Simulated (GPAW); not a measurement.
# Na3P (P6_3/mmc): G0W0 on several meshes in GPAW

How does the mesh move the gap of Na3P (P6_3/mmc)?

Program: GPAW 26.7.0. Level of theory: LDA and many-body steps on it, plane waves. Results are calculated unless marked as measured.

### Step 1. The starting structure

Symmetry: P6_3/mmc, No. 194, hexagonal system. The conventional cell has a = 4.980 Å, b = 4.980 Å, c = 8.797 Å, α = 90.00°, β = 90.00°, γ = 120.00°. Nearest to Na lie 3 P at 2.88 Å and 6 Na at 3.23 Å. Nearest to Na lie 4 P at 2.93 to 3.23 Å and 7 Na at 2.94 to 3.23 Å. Nearest to P lie 11 Na at 2.88 to 3.23 Å. Farther neighbours are not listed.

As a file:

```cif
data_structure
_symmetry_space_group_name_H-M 'P6_3/mmc'
_symmetry_Int_Tables_number 194
_cell_length_a 4.9800
_cell_length_b 4.9800
_cell_length_c 8.7970
_cell_angle_alpha 90.000
_cell_angle_beta 90.000
_cell_angle_gamma 120.000
_cell_volume 188.94
loop_
_atom_site_label
_atom_site_type_symbol
_atom_site_symmetry_multiplicity
_atom_site_Wyckoff_symbol
_atom_site_fract_x
_atom_site_fract_y
_atom_site_fract_z
_atom_site_occupancy
Na1 Na 2 b 0.00000 0.00000 0.25000 1
Na2 Na 4 f 0.33333 0.66667 0.58300 1
P1 P 2 c 0.33333 0.66667 0.25000 1
```

The cell and positions come from the Crystallography Open Database and are kept as given unless a step says otherwise.

### Step 2. Empty states on the mesh, 3×3×1 mesh, 645 bands

This step: GPAW 26.7.0; DFT, LDA, plane waves, PAW.

The sums over transitions need many empty states on a uniform mesh; this step solves for them.

run.py

```python
import json
import numpy as np
from gpaw.mpi import world
from gpaw import GPAW

calc = GPAW('gs.gpw').fixed_density(kpts={'size': (3, 3, 1), 'gamma': True},
    parallel={'domain': 1, 'band': 1},
    txt='nscf.txt')
calc.diagonalize_full_hamiltonian(nbands=645)
calc.write('full.gpw', mode='all')
res = {}
kpts = calc.get_ibz_k_points()
res['kpts'] = kpts
res['eigenvalues'] = [calc.get_eigenvalues(kpt=k) for k in range(len(kpts))]
res['n_electrons'] = calc.get_number_of_electrons()

if world.rank == 0:
    with open('result.json', 'w') as f:
        json.dump(res, f, default=lambda x: x.tolist())
```

The run is started by

```sh
$ mpirun -n 3 gpaw python run.py
```

Numbers of over 12 decimals in the logs are rounded to 6 here.

The log of the run:

```text
Diagonalizing LCAO Hamiltonian
Converting LCAO to pw mode
convergence criteria:
- Maximum integral of absolute [eigenst]ate change: 4e-08 eV^2 / valence electron
maximum number of iterations: 100

SCF iterations
|iter     |     time |      energy | eigst |  dens |
|iter:   1|  |             | +0.06 |       |
|iter:   2|  |             | -1.42 |       |
|iter:   3|  |             | -2.74 |       |
[...]
|iter:   9|  |             | -6.75 |       |
|iter:  10|  |             | -7.35 |       |
|iter:  11|  |             | -7.61c|       |
SCF steps: 11
  __  _  _
 | _ |_)|_||  |
 |__||  | ||/\| - 26.7.0

Input parameters:
  mode=PW(ecut=450.000000),
  convergence={'density': 1e-06, 'bands': -3},
  gpts=array([25, 25, 45]),
  kpts=MonkhorstPack(size=(3, 3, 1), gamma=True),
  maxiter=100,
  nbands=36,
  occupations=Occupations(name='fermi-dirac', width=0.001, fixmagmom=False),
  parallel={'domain': 1, 'band': 1},
  xc=XC(name='LDA')
Matrix size: 4129x4129
# Writing to full.gpw (mode='all')
  [... matrices ...]

timing:  # [seconds]
  Total: 62.894  # ━━━━━━━━━━━━━━━━━━━━━━━━━━━━━━━━━━━━━━━━━━━━━━━━━━━━━━━━━━
```

Run time: 68 s. Hardware: 3 MPI ranks of Arm Neoverse V1, shared host; peak memory 3.8 GiB; 3.4 min of CPU time.

This step gave:

```yaml
gap: 0.3344 eV
k_of_the_valence_top: 0, 0, 0
k_of_the_conduction_bottom: 0, 0, 0
least_direct_gap: 0.3344 eV
k_points_computed: 3
lowest_point_of_the_top_converged_band_above_the_valence_top: 120.7132 eV
```

On this mesh the gap is 0.334 eV.

### Step 3. 3×3×1

G0W0 replaces the xc potential by the self-energy, built once from these orbitals. Only a window of levels is corrected, while the sums run over the empty bands that the input names.

This step: G0W0 on LDA, plane waves, PAW.

run.py

```python
import json
import numpy as np
from gpaw.mpi import world
from gpaw.response.g0w0 import G0W0

gw = G0W0('full.gpw',
    filename='gw',
    kpts=[0],
    bands=(24, 28),
    ecut=39,
    nbands=104,
    integrate_gamma='WS',
    ppa=True)
gw.calculate()
res = {mode: {k: v for k, v in r.items() if k != 'sigma_eskwn'}
       for mode, r in gw.all_results.items()}

if world.rank == 0:
    with open('result.json', 'w') as f:
        json.dump(res, f, default=lambda x: x.tolist())
```

The run is started by

```sh
$ mpirun -n 4 gpaw python run.py
```

The log of the run:

```text
Using integrator: PointIntegrator
FrequencyGridDescriptor(from 0.000+0.000j to 0.000+27.211j eV, 2 points)
Nonperiodic BCs:  [False False False]
Using integrator: PointIntegrator
FrequencyGridDescriptor(from 0.000+0.000j to 0.000+27.211j eV, 2 points)
Nonperiodic BCs:  [False False False]
  ___  _ _ _
 |   || | | |
 | | || | | |
 |__ ||_____|
 |___|

BZ k-points: Symmetries present (total): 12

  [... matrices ...]
9 k-points: 3 x 3 x 1 Monkhorst-Pack grid
3 k-points in the irreducible part of the Brillouin zone
       k-points in crystal coordinates                weights
   0:     0.00000000    0.00000000    0.00000000          1/9
   1:     0.33333333    0.00000000    0.00000000          6/9
   2:     0.33333333    0.33333333    0.00000000          2/9

Distributing spins, k-points and bands (1 x 1 x 4) over 4 processes
Number of blocks: 1

Quasi particle states:
k-points (IBZ indices): [0]
Band range: (24, 28)
  [... matrices ...]
Computational parameters:
Plane wave cut-off: 39 eV
Number of bands: 104
Coulomb cutoff: None
Broadening: 0.1 eV

fxc modes: GW
Kernel: RPA
Using Godby-Needs plasmon-pole approximation:
  Fitting energy: i*E0, E0 = 1.000 Hartree
Summing all q:

Calculating screened Coulomb potential
No Coulomb truncation
FrequencyGridDescriptor(from 0.000+0.000j to 0.000+27.211j eV, 2 points)
Removing empty qpoint cache files...

Calculating chi0 body with:
    Ground state adapter containing:
    Number of spins: 1
    Number of kpoints: 9
    Number of irreducible kpoints: 3
    Number of completely occupied states: 26
    Number of partially occupied states: 26
    Occupied states memory: 11.157990 M / cpu

    Linear response parametrization:
    q_c: [0.0, 0.0, 0.0]
    Number of frequency points: 2
    Planewave cutoff: 39.0
    Number of bands: 104
    Number of planewaves: 99
    Broadening (eta): 1e-06
    comm.size: 4
    kncomm.size: 4
    blockcomm.size: 1

    Memory estimate of potentially large arrays:
        chi0_wGG: 0.299103 M / cpu
Integrating chi0 body.

Symmetries of q_c:
    Direct symmetries (Uq -> q): 12
    Indirect symmetries (TUq -> q): 0
In total 12 allowed symmetries.

  [... matrices ...]
3 groups of equivalent kpoints. 66.666667% reduction.

Integral kind: response function
Integrating chi0 head and wings.

Symmetries of q_c:
    Direct symmetries (Uq -> q): 12
    Indirect symmetries (TUq -> q): 0
In total 12 allowed symmetries.

  [... matrices ...]
3 groups of equivalent kpoints. 66.666667% reduction.

Integral kind: response function wings

Calculating chi0 body with:
    Ground state adapter containing:
    Number of spins: 1
    Number of kpoints: 9
    Number of irreducible kpoints: 3
    Number of completely occupied states: 26
    Number of partially occupied states: 26
    Occupied states memory: 11.157990 M / cpu

[... the further q-points ...]

Results:
f:      Occupation numbers
eps:     KS-eigenvalues [eV]
vxc:     KS vxc [eV]
exx:     Exact exchange [eV]
sigma:   Self-energies [eV]
dsigma:  Self-energy derivatives
Z:       Renormalization factors
qp:      QP-energies [eV]

k-point 0 (0): (0.000, 0.000, 0.000)                GW
band       f     eps     vxc     exx   sigma  dsigma       Z      qp
                                                                   GW
  24   1.000   1.002 -12.122 -14.129   2.090  -0.369   0.730   1.063
  25   1.000   1.002 -12.122 -14.129   2.089  -0.369   0.730   1.063
  26   0.000   1.336  -9.025  -5.603  -2.880  -0.306   0.766   1.751
  27   0.000   3.291  -9.739  -5.552  -3.348  -0.305   0.766   3.934
```

Elapsed: 10 s, on 4 MPI ranks; peak memory 1.3 GiB.

This step gave:

* G0W0 gap on the points computed: 0.6885 eV
* least direct G0W0 gap on the computed points: 0.6885 eV
* Z at the valence top: 0.7304
* Z at the conduction bottom: 0.7658
* starting gap on the mesh: 0.3344 eV
* k of the valence top: 0, 0, 0
* k of the conduction bottom: 0, 0, 0

The gap on the mesh goes from 0.33 eV to 0.69 eV, a correction of +0.35 eV.

### Step 4. Empty states on the mesh, 3×3×2 mesh, 114 bands

This step: DFT, LDA, plane waves, PAW.

run.py

```python
import json
import numpy as np
from gpaw.mpi import world
from gpaw import GPAW

calc = GPAW('gs.gpw').fixed_density(kpts={'size': (3, 3, 2), 'gamma': True},
    nbands=133,
    convergence={'bands': 114},
    txt='nscf.txt')
calc.write('full.gpw', mode='all')
res = {}
kpts = calc.get_ibz_k_points()
res['kpts'] = kpts
res['eigenvalues'] = [calc.get_eigenvalues(kpt=k) for k in range(len(kpts))]
res['n_electrons'] = calc.get_number_of_electrons()

if world.rank == 0:
    with open('result.json', 'w') as f:
        json.dump(res, f, default=lambda x: x.tolist())
```

The run is started by

```sh
$ mpirun -n 4 gpaw python run.py
```

The log of the run:

```text
Diagonalizing LCAO Hamiltonian
Converting LCAO to pw mode
convergence criteria:
- Maximum integral of absolute [eigenst]ate change: 4e-08 eV^2 / valence electron
maximum number of iterations: 100

SCF iterations
|iter     |     time |      energy | eigst |  dens |
|iter:   1|  |             | +3.56 |       |
|iter:   2|  |             | +2.29 |       |
|iter:   3|  |             | +1.15 |       |
[...]
|iter:  10|  |             | -6.10 |       |
|iter:  11|  |             | -6.78 |       |
|iter:  12|  |             | -7.42c|       |
SCF steps: 12
  __  _  _
 | _ |_)|_||  |
 |__||  | ||/\| - 26.7.0

Input parameters:
  mode=PW(ecut=450.000000),
  convergence={'bands': 114},
  gpts=array([25, 25, 45]),
  kpts=MonkhorstPack(size=(3, 3, 2), gamma=True),
  maxiter=100,
  nbands=133,
  occupations=Occupations(name='fermi-dirac', width=0.001, fixmagmom=False),
  parallel={},
  xc=XC(name='LDA')
# Writing to full.gpw (mode='all')
  [... matrices ...]

timing:  # [seconds]
  Total: 0.057  # ━━━━━━━━━━━━━━━━━━━━━━━━━━━━━━━━━━━━━━━━━━━━━━━━━━━━━━━━━━━
```

Elapsed: 24 s, on 4 MPI ranks; peak memory 0.83 GiB; 95 s of CPU time.

Numbers from this step:

- gap: 0.3344 eV
- k of the valence top: 0, 0, 0
- k of the conduction bottom: 0, 0, 0
- least direct gap: 0.3344 eV
- k points computed: 6
- lowest point of the top converged band, above the valence top: 28.97 eV

On this mesh the gap is 0.334 eV.

### Step 5. 3×3×2

This step: G0W0 on LDA, plane waves, PAW.

run.py

```python
import json
import numpy as np
from gpaw.mpi import world
from gpaw.response.g0w0 import G0W0

gw = G0W0('full.gpw',
    filename='gw',
    kpts=[0],
    bands=(24, 28),
    ecut=39,
    nbands=104,
    integrate_gamma='WS',
    ppa=True)
gw.calculate()
res = {mode: {k: v for k, v in r.items() if k != 'sigma_eskwn'}
       for mode, r in gw.all_results.items()}

if world.rank == 0:
    with open('result.json', 'w') as f:
        json.dump(res, f, default=lambda x: x.tolist())
```

The run is started by

```sh
$ mpirun -n 4 gpaw python run.py
```

The log of the run:

```text
Using integrator: PointIntegrator
FrequencyGridDescriptor(from 0.000+0.000j to 0.000+27.211j eV, 2 points)
Nonperiodic BCs:  [False False False]
Using integrator: PointIntegrator
FrequencyGridDescriptor(from 0.000+0.000j to 0.000+27.211j eV, 2 points)
Nonperiodic BCs:  [False False False]
  ___  _ _ _
 |   || | | |
 | | || | | |
 |__ ||_____|
 |___|

BZ k-points: Symmetries present (total): 12

  [... matrices ...]
18 k-points: 3 x 3 x 2 Monkhorst-Pack grid + [0.000000,0.000000,1/4]
6 k-points in the irreducible part of the Brillouin zone
       k-points in crystal coordinates                weights
   0:     0.00000000    0.00000000    0.00000000          1/18
   1:     0.00000000    0.00000000    0.50000000          1/18
   2:     0.33333333    0.00000000    0.00000000          6/18
   3:     0.33333333    0.00000000    0.50000000          6/18
   4:     0.33333333    0.33333333    0.00000000          2/18
   5:     0.33333333    0.33333333    0.50000000          2/18

Distributing spins, k-points and bands (1 x 1 x 4) over 4 processes
Number of blocks: 1

Quasi particle states:
k-points (IBZ indices): [0]
Band range: (24, 28)
  [... matrices ...]
Computational parameters:
Plane wave cut-off: 39 eV
Number of bands: 104
Coulomb cutoff: None
Broadening: 0.1 eV

fxc modes: GW
Kernel: RPA
Using Godby-Needs plasmon-pole approximation:
  Fitting energy: i*E0, E0 = 1.000 Hartree
Summing all q:

Calculating screened Coulomb potential
No Coulomb truncation
FrequencyGridDescriptor(from 0.000+0.000j to 0.000+27.211j eV, 2 points)
Removing empty qpoint cache files...

Calculating chi0 body with:
    Ground state adapter containing:
    Number of spins: 1
    Number of kpoints: 18
    Number of irreducible kpoints: 6
    Number of completely occupied states: 26
    Number of partially occupied states: 26
    Occupied states memory: 11.157990 M / cpu

    Linear response parametrization:
    q_c: [0.0, 0.0, 0.0]
    Number of frequency points: 2
    Planewave cutoff: 39.0
    Number of bands: 104
    Number of planewaves: 99
    Broadening (eta): 1e-06
    comm.size: 4
    kncomm.size: 4
    blockcomm.size: 1

    Memory estimate of potentially large arrays:
        chi0_wGG: 0.299103 M / cpu
Integrating chi0 body.

Symmetries of q_c:
    Direct symmetries (Uq -> q): 12
    Indirect symmetries (TUq -> q): 0
In total 12 allowed symmetries.

  [... matrices ...]
6 groups of equivalent kpoints. 66.666667% reduction.

Integral kind: response function
Integrating chi0 head and wings.

Symmetries of q_c:
    Direct symmetries (Uq -> q): 12
    Indirect symmetries (TUq -> q): 0
In total 12 allowed symmetries.

  [... matrices ...]
6 groups of equivalent kpoints. 66.666667% reduction.

Integral kind: response function wings

Calculating chi0 body with:
    Ground state adapter containing:
    Number of spins: 1
    Number of kpoints: 18
    Number of irreducible kpoints: 6
    Number of completely occupied states: 26
    Number of partially occupied states: 26
    Occupied states memory: 11.157990 M / cpu

[... the further q-points ...]

Results:
f:      Occupation numbers
eps:     KS-eigenvalues [eV]
vxc:     KS vxc [eV]
exx:     Exact exchange [eV]
sigma:   Self-energies [eV]
dsigma:  Self-energy derivatives
Z:       Renormalization factors
qp:      QP-energies [eV]

k-point 0 (0): (0.000, 0.000, 0.000)                GW
band       f     eps     vxc     exx   sigma  dsigma       Z      qp
                                                                   GW
  24   1.000   1.002 -12.122 -14.170   2.080  -0.366   0.732   1.025
  25   1.000   1.002 -12.122 -14.170   2.079  -0.366   0.732   1.025
  26   0.000   1.336  -9.025  -5.793  -2.672  -0.300   0.769   1.766
  27   0.000   3.291  -9.739  -5.560  -3.299  -0.302   0.768   3.967
```

The job ended after 21 s (4 MPI ranks; peak memory 1.3 GiB).

This step gave:

| Quantity | Value |
| --- | --- |
| G0W0 gap on the points computed | 0.7411 eV |
| least direct G0W0 gap on the computed points | 0.7411 eV |
| Z at the valence top | 0.7319 |
| Z at the conduction bottom | 0.7694 |
| starting gap on the mesh | 0.3344 eV |
| k of the valence top | 0, 0, 0 |
| k of the conduction bottom | 0, 0, 0 |

Against G0W0 in GPAW (3×3×1 mesh, 104 bands, screening to 39 eV, Godby-Needs plasmon pole), the gap moves by +0.053 eV.

### Step 6. Side by side

Times are wall times on 4 MPI ranks of Arm Neoverse V1, shared host, good to a factor of about two.

| run | mesh | bands | screening cutoff (eV) | DFT gap (eV) | gap on the mesh (eV) | direct (eV) | time |
| --- | --- | --- | --- | --- | --- | --- | --- |
| 3×3×1 | 3×3×1 | 104 | 39 | 0.334 | 0.688 | 0.688 | 10 s |
| 3×3×2 | 3×3×2 | 104 | 39 | 0.334 | 0.741 | 0.741 | 21 s |

### Step 7. What came out

| Quantity | Value |
| --- | --- |
| 3×3×1 | 0.688 eV |
| 3×3×2 | 0.741 eV |
| known limits | not at the basis limit; coarse k mesh |

3×3×2: +0.053 eV against 3×3×1. Bands and cutoff are finite, so the gap is not at the basis limit. The miss can reach some tenths of an eV and take either sign; the mesh is an error of its own. These stock PAW sets were not made for GW. In the G0W0 runs levels were corrected at 1 k point alone, so a gap called «on the mesh» is the least over those, and an edge elsewhere would be missed. The 3×3×1 mesh is coarse for this cell, which bears on the long-range parts of exchange and screening. Mesh or cutoff lie under what a gap needs, so these runs test behaviour and cost; their gaps are not to be quoted.

[Paths, hosts, dates, memory and timing lines, banners, echoed tables and standing remarks are left out of the program output.]

[Logs are printed without paths, hosts, clocks, repeated set-up lines and the standing remarks that a program may print on its own settings, such as how far it seeks lower states.]

[Runs of the session that timed out or met a known fault of the program may be left out.]

[Hosts, paths, dates, database ids (printed as entryN), source tags and the programs' standing remarks are cut or masked in the printed files.]
